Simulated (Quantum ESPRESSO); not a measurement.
# Bilayer BN: surface electronic structure, part 2 of 6

How far below the vacuum do the levels of bilayer BN lie, and where along the normal do they sit?

Quantum ESPRESSO 7.5; DFT, PBEsol, plane waves, ultrasoft GBRV pseudopotentials, scalar-relativistic.

So far. Step 2 (The crystal that the slab is cut from: self-consistent …): At this level the gap is 4.19 eV on the k-mesh of the self-consistent run, which can miss the band edges.

The database entry behind the starting cell differs from later determinations by our own check (about 0.3 % short, minor phase), so it need not match the best structure at ambient conditions.

## 3. The crystal that the slab is cut from: levels for the DOS

The levels for the density of states are solved on the fixed potential, without another SCF cycle.

nscf.in reads:

```
&control
  calculation = 'nscf'
  prefix = 'pes'
  outdir = './tmp'
  pseudo_dir = './pp'
  verbosity = 'high'
/
&system
  ibrav = 0
  nat = 4
  ntyp = 2
  ecutwfc = 40.0
  ecutrho = 200.0
  occupations = 'smearing'
  nbnd = 20
  smearing = 'fd'
  degauss = 0.00147
/
&electrons
  conv_thr = 2.4e-08
  mixing_beta = 0.5
  electron_maxstep = 120
  diago_full_acc = .true.
/
ATOMIC_SPECIES
N 14.0070 n_pbesol_v1.2.uspp.F.UPF
B 10.8100 b_pbesol_v1.4.uspp.F.UPF
CELL_PARAMETERS angstrom
 2.498240000 0.000000000 0.000000000
 -1.249120000 2.163539305 0.000000000
 0.000000000 0.000000000 6.635700000
ATOMIC_POSITIONS crystal
N 0.666666667 0.333333333 0.250000000
N 0.333333333 0.666666667 0.750000000
B 0.666666667 0.333333333 0.750000000
B 0.333333333 0.666666667 0.250000000
K_POINTS automatic
18 18 6 0 0 0
```

Command:

```sh
> OMP_NUM_THREADS=1 mpirun -n 4 pw.x -nk 4 -in nscf.in > nscf.out
```

Log:

```text
[banner, memory and clock lines left out]
Program PWSCF v.7.5 starts

          URL

     Atomic positions and unit cell read from directory:
     ./tmp/pes.save/

     Message from routine setup:
     using ibrav=0 with symmetry is DISCOURAGED, use correct ibrav instead

     G-vector sticks info

     bravais-lattice index     =            0
     lattice parameter (alat)  =       4.7210  a.u.
     unit-cell volume          =     242.0373 (a.u.)^3
     number of atoms/cell      =            4
     number of atomic types    =            2
     number of electrons       =        16.00
     number of Kohn-Sham states=           20
     kinetic-energy cutoff     =      40.0000  Ry
     charge density cutoff     =     200.0000  Ry
     Exchange-correlation= SLA  PW   PSX  PSC
                           (   1   4  10   8   0   0   0)

     celldm(1)=   4.720989  celldm(2)=   0.000000  celldm(3)=   0.000000
     celldm(4)=   0.000000  celldm(5)=   0.000000  celldm(6)=   0.000000

     crystal axes: (cart. coord. in units of alat)
               a(1) = (   1.000000   0.000000   0.000000 )
               a(2) = (  -0.500000   0.866025   0.000000 )
               a(3) = (   0.000000   0.000000   2.656150 )

     reciprocal axes: (cart. coord. in units 2 pi/alat)
               b(1) = (  1.000000  0.577350 -0.000000 )
               b(2) = (  0.000000  1.154701  0.000000 )
               b(3) = (  0.000000 -0.000000  0.376485 )

     PseudoPot. # 1 for N  read from file:
     ./pp/n_pbesol_v1.2.uspp.F.UPF
     Pseudo is Ultrasoft + core correction, Zval =  5.0
     Generated by new atomic code, or converted to UPF format
     Using radial grid of  729 points,  4 beta functions with:
                l(1) =   0
                l(2) =   0
                l(3) =   1
                l(4) =   1
     Q(r) pseudized with  8 coefficients,  rinner =    0.900   0.900   0.900

     PseudoPot. # 2 for B  read from file:
     ./pp/b_pbesol_v1.4.uspp.F.UPF
     Pseudo is Ultrasoft + core correction, Zval =  3.0
     Generated by new atomic code, or converted to UPF format
     Using radial grid of  781 points,  4 beta functions with:
                l(1) =   0
                l(2) =   0
                l(3) =   1
                l(4) =   1
     Q(r) pseudized with  8 coefficients,  rinner =    1.100   1.100   1.100

     atomic species   valence    mass     pseudopotential
     N                 5.00    14.00700     N ( 1.00)
     B                 3.00    10.81000     B ( 1.00)

     24 Sym. Ops., with inversion, found (12 have fractional translation)

                                    s                        frac. trans.

      isym =  1     identity

 cryst.   s( 1) = (     1          0          0      )
                  (     0          1          0      )
                  (     0          0          1      )

 cart.    s( 1) = (  1.0000000  0.0000000  0.0000000 )
                  (  0.0000000  1.0000000  0.0000000 )
                  (  0.0000000  0.0000000  1.0000000 )

      isym =  2     180 deg rotation - cart. axis [0,0,1]

 cryst.   s( 2) = (    -1          0          0      )    f =(  0.0000000 )
                  (     0         -1          0      )       (  0.0000000 )
                  (     0          0          1      )       (  0.5000000 )

 cart.    s( 2) = ( -1.0000000  0.0000000  0.0000000 )    f =(  0.0000000 )
                  (  0.0000000 -1.0000000  0.0000000 )       (  0.0000000 )
                  (  0.0000000  0.0000000  1.0000000 )       (  1.3280750 )

      isym =  3     180 deg rotation - cart. axis [0,1,0]

 cryst.   s( 3) = (    -1          0          0      )    f =( -0.0000000 )
                  (     1          1          0      )       (  0.0000000 )
                  (     0          0         -1      )       ( -0.5000000 )

 cart.    s( 3) = ( -1.0000000  0.0000000  0.0000000 )    f =( -0.0000000 )
                  (  0.0000000  1.0000000  0.0000000 )       (  0.0000000 )
                  (  0.0000000  0.0000000 -1.0000000 )       ( -1.3280750 )

      isym =  4     180 deg rotation - cart. axis [1,0,0]

 cryst.   s( 4) = (     1          0          0      )
                  (    -1         -1          0      )
                  (     0          0         -1      )

 cart.    s( 4) = (  1.0000000  0.0000000  0.0000000 )
                  (  0.0000000 -1.0000000  0.0000000 )
                  (  0.0000000  0.0000000 -1.0000000 )

      isym =  5      60 deg rotation - cryst. axis [0,0,1]

 cryst.   s( 5) = (     1          1          0      )    f =( -0.0000000 )
                  (    -1          0          0      )       (  0.0000000 )
                  (     0          0          1      )       (  0.5000000 )

 cart.    s( 5) = (  0.5000000 -0.8660254  0.0000000 )    f =( -0.0000000 )
                  (  0.8660254  0.5000000  0.0000000 )       (  0.0000000 )
                  (  0.0000000  0.0000000  1.0000000 )       (  1.3280750 )

      isym =  6      60 deg rotation - cryst. axis [0,0,-1]

 cryst.   s( 6) = (     0         -1          0      )    f =( -0.0000000 )
                  (     1          1          0      )       (  0.0000000 )
                  (     0          0          1      )       (  0.5000000 )

 cart.    s( 6) = (  0.5000000  0.8660254  0.0000000 )    f =( -0.0000000 )
                  ( -0.8660254  0.5000000  0.0000000 )       (  0.0000000 )
                  (  0.0000000  0.0000000  1.0000000 )       (  1.3280750 )

      isym =  7     120 deg rotation - cryst. axis [0,0,1]

 cryst.   s( 7) = (     0          1          0      )
                  (    -1         -1          0      )
                  (     0          0          1      )

 cart.    s( 7) = ( -0.5000000 -0.8660254  0.0000000 )
                  (  0.8660254 -0.5000000  0.0000000 )
                  (  0.0000000  0.0000000  1.0000000 )

      isym =  8     120 deg rotation - cryst. axis [0,0,-1]

 cryst.   s( 8) = (    -1         -1          0      )
                  (     1          0          0      )
                  (     0          0          1      )

 cart.    s( 8) = ( -0.5000000  0.8660254  0.0000000 )
                  ( -0.8660254 -0.5000000  0.0000000 )
                  (  0.0000000  0.0000000  1.0000000 )

      isym =  9     180 deg rotation - cryst. axis [1,-1,0]

 cryst.   s( 9) = (     0         -1          0      )    f =(  0.0000000 )
[...]
cart.    s( 9) = (  0.5000000 -0.8660254  0.0000000 )    f =(  0.0000000 )
[...]
isym = 10     180 deg rotation - cryst. axis [2,1,0]

 cryst.   s(10) = (     1          1          0      )    f =(  0.0000000 )
[...]
0.0000   0.0000   0.0000   0.0000

          k = 0.0000 0.0000 0.0627 (  1033 PWs)   bands (ev):

   -13.0745 -12.8106  -1.5079   0.3686   3.4034   3.4034   3.4359   3.4359
    10.0975  14.4847  16.2810  16.2810  16.3905  16.3905  17.1919  17.7797
    19.6909  21.0901  27.3393  29.7725

     occupation numbers
     1.0000   1.0000   1.0000   1.0000   1.0000   1.0000   1.0000   1.0000
     0.0000   0.0000   0.0000   0.0000   0.0000   0.0000   0.0000   0.0000
     0.0000   0.0000   0.0000   0.0000

          k = 0.0000 0.0000 0.1255 (  1045 PWs)   bands (ev):

   -13.0212 -12.8690  -1.1676  -0.0998   3.4102   3.4102   3.4290   3.4290
    10.9813  13.4494  16.3036  16.3036  16.3668  16.3668  17.4087  17.7066
    19.8732  20.6052  28.5603  29.7451

     occupation numbers
     1.0000   1.0000   1.0000   1.0000   1.0000   1.0000   1.0000   1.0000
     0.0000   0.0000   0.0000   0.0000   0.0000   0.0000   0.0000   0.0000
     0.0000   0.0000   0.0000   0.0000

          k = 0.0000 0.0000-0.1882 (  1046 PWs)   bands (ev):

   -12.9464 -12.9464  -0.6641  -0.6641   3.4196   3.4196   3.4196   3.4196
    12.1850  12.1850  16.3349  16.3349  16.3349  16.3349  17.5848  17.5848
    20.1777  20.1777  29.5054  29.5054

     occupation numbers
     1.0000   1.0000   1.0000   1.0000   1.0000   1.0000   1.0000   1.0000
     0.0000   0.0000   0.0000   0.0000   0.0000   0.0000   0.0000   0.0000
     0.0000   0.0000   0.0000   0.0000

          k = 0.0000 0.0642 0.0000 (  1037 PWs)   bands (ev):

[...]
19.8440  21.2109  26.9133  29.9218

     occupation numbers
[...]
0.0000   0.0000   0.0000   0.0000

          k = 0.0000 0.0642 0.0627 (  1038 PWs)   bands (ev):

[...]
19.8850  20.9947  27.4370  29.9140

     occupation numbers
[...]
0.0000   0.0000   0.0000   0.0000

          k = 0.0000 0.0642 0.1255 (  1039 PWs)   bands (ev):

[...]
20.0130  20.5868  28.5854  29.8575

     occupation numbers
[...]
0.0000   0.0000   0.0000   0.0000

          k = 0.0000 0.0642-0.1882 (  1048 PWs)   bands (ev):

[...]
20.2423  20.2423  29.5452  29.5452

     occupation numbers
[...]
0.0000   0.0000   0.0000   0.0000

          k = 0.0000 0.1283 0.0000 (  1035 PWs)   bands (ev):

[...]
occupation numbers
[...]
k = 0.0000 0.1283 0.0627 (  1039 PWs)   bands (ev):

[...]
occupation numbers
[...]
k = 0.0000 0.1283 0.1255 (  1030 PWs)   bands (ev):

[...]
occupation numbers
[...]
k = 0.0000 0.1283-0.1882 (  1030 PWs)   bands (ev):

[...]
occupation numbers
[...]
k = 0.0000 0.1925 0.0000 (  1036 PWs)   bands (ev):

[...]
occupation numbers
[...]
k = 0.0000 0.1925 0.0627 (  1035 PWs)   bands (ev):

[...]
occupation numbers
[...]
k = 0.0000 0.1925 0.1255 (  1031 PWs)   bands (ev):

[...]
occupation numbers
[...]
k = 0.0000 0.1925-0.1882 (  1030 PWs)   bands (ev):

[...]
occupation numbers
[...]
k = 0.0000 0.2566 0.0000 (  1034 PWs)   bands (ev):

[...]
k = 0.0000 0.2566 0.0627 (  1023 PWs)   bands (ev):

[...]
k = 0.0000 0.2566 0.1255 (  1026 PWs)   bands (ev):

[...]
k = 0.0000 0.2566-0.1882 (  1026 PWs)   bands (ev):

[...]
k = 0.0000 0.3208 0.0000 (  1034 PWs)   bands (ev):

[...]
k = 0.0000 0.3208-0.1882 (  1018 PWs)   bands (ev):

[...]
k = 0.0000 0.3849-0.1882 (  1036 PWs)   bands (ev):

[...]
k = 0.0000 0.4491-0.1882 (  1040 PWs)   bands (ev):

[...]
k = 0.0000 0.5132-0.1882 (  1034 PWs)   bands (ev):

[...]
k = 0.0000-0.5774 0.0000 (  1040 PWs)   bands (ev):

[...]
k = 0.0000-0.5774 0.0627 (  1042 PWs)   bands (ev):

[...]
k = 0.0000-0.5774 0.1255 (  1038 PWs)   bands (ev):

[...]
k = 0.0000-0.5774-0.1882 (  1040 PWs)   bands (ev):

[...]
k = 0.0556 0.0962-0.1882 (  1042 PWs)   bands (ev):

[...]
k = 0.0556 0.1604-0.1882 (  1028 PWs)   bands (ev):

[...]
k = 0.0556 0.2245-0.1882 (  1028 PWs)   bands (ev):

[...]
k = 0.0556 0.2887-0.1882 (  1026 PWs)   bands (ev):

[...]
k = 0.0556 0.3528-0.1882 (  1030 PWs)   bands (ev):

[...]
k = 0.0556 0.4170-0.1882 (  1034 PWs)   bands (ev):

[...]
k = 0.0556 0.4811-0.1882 (  1036 PWs)   bands (ev):

[...]
k = 0.1667 0.5453-0.1882 (  1036 PWs)   bands (ev):

[...]
k = 0.2222 0.3849-0.1882 (  1036 PWs)   bands (ev):

[...]
k = 0.2222 0.4491-0.1882 (  1038 PWs)   bands (ev):

[...]
k = 0.2222 0.5132-0.1882 (  1038 PWs)   bands (ev):

[...]
k = 0.2222 0.5774-0.1882 (  1038 PWs)   bands (ev):

[...]
k = 0.2778 0.4811 0.0627 (  1030 PWs)   bands (ev):

[...]
k = 0.2778 0.4811 0.1255 (  1035 PWs)   bands (ev):

[...]
k = 0.2778 0.4811-0.1882 (  1038 PWs)   bands (ev):

[...]
k = 0.2778 0.5453 0.0000 (  1026 PWs)   bands (ev):

[...]
occupation numbers
[...]
k = 0.2778 0.5453 0.0627 (  1029 PWs)   bands (ev):

[...]
occupation numbers
[...]
k = 0.2778 0.5453 0.1255 (  1036 PWs)   bands (ev):

[...]
occupation numbers
[...]
k = 0.2778 0.5453-0.1882 (  1036 PWs)   bands (ev):

[...]
occupation numbers
[...]
k = 0.3333 0.5774 0.0000 (  1011 PWs)   bands (ev):

[...]
22.9663  22.9663  24.4915  24.4915

     occupation numbers
[...]
0.0000   0.0000   0.0000   0.0000

          k = 0.3333 0.5774 0.0627 (  1035 PWs)   bands (ev):

[...]
22.9319  22.9319  24.2717  24.2717

     occupation numbers
[...]
0.0000   0.0000   0.0000   0.0000

          k = 0.3333 0.5774 0.1255 (  1041 PWs)   bands (ev):

    -9.2040  -9.2040  -3.3236  -3.2407  -2.4301  -2.4301   4.6784   4.6784
     9.3685   9.3685  15.8009  17.3087  18.3792  18.3792  21.8984  22.3825
    22.8141  22.8141  23.8799  23.8799

     occupation numbers
     1.0000   1.0000   1.0000   1.0000   1.0000   1.0000   1.0000   1.0000
     0.0000   0.0000   0.0000   0.0000   0.0000   0.0000   0.0000   0.0000
     0.0000   0.0000   0.0000   0.0000

          k = 0.3333 0.5774-0.1882 (  1026 PWs)   bands (ev):

    -9.2039  -9.2039  -3.2824  -3.2824  -2.4319  -2.4319   4.7001   4.7001
     9.3125   9.3125  16.4700  16.4700  18.5745  18.5745  22.2014  22.2014
    22.7131  22.7131  23.7165  23.7165

     occupation numbers
     1.0000   1.0000   1.0000   1.0000   1.0000   1.0000   1.0000   1.0000
     0.0000   0.0000   0.0000   0.0000   0.0000   0.0000   0.0000   0.0000
     0.0000   0.0000   0.0000   0.0000

     the Fermi energy is     5.8137 ev
     (compare with:     8.4978 eV, computed in scf)

     XML data file, pseudopotentials, collected wavefunctions

                                        0.00s GPU  (    1054 calls)
```

Run time: 13 s. Hardware: 4 MPI ranks of Intel Xeon at 2.50GHz (Skylake/Cascade Lake), shared host.

Numbers from this step:

* Fermi energy: 5.814 eV

(Continued in part 3 of 6.)

[Logs are printed without paths, hosts, clocks, repeated set-up lines and the standing remarks that a program may print on its own settings, such as how far it seeks lower states.]

[Hosts, paths, dates, database ids (printed as entryN), source tags and the programs' standing remarks are cut or masked in the printed files.]

[Maps of the electrostatic potential energy from the unnamed code leave out the sawtooth potential of an applied field or a dipole correction, so their vacuum need not be flat; work functions include it.]
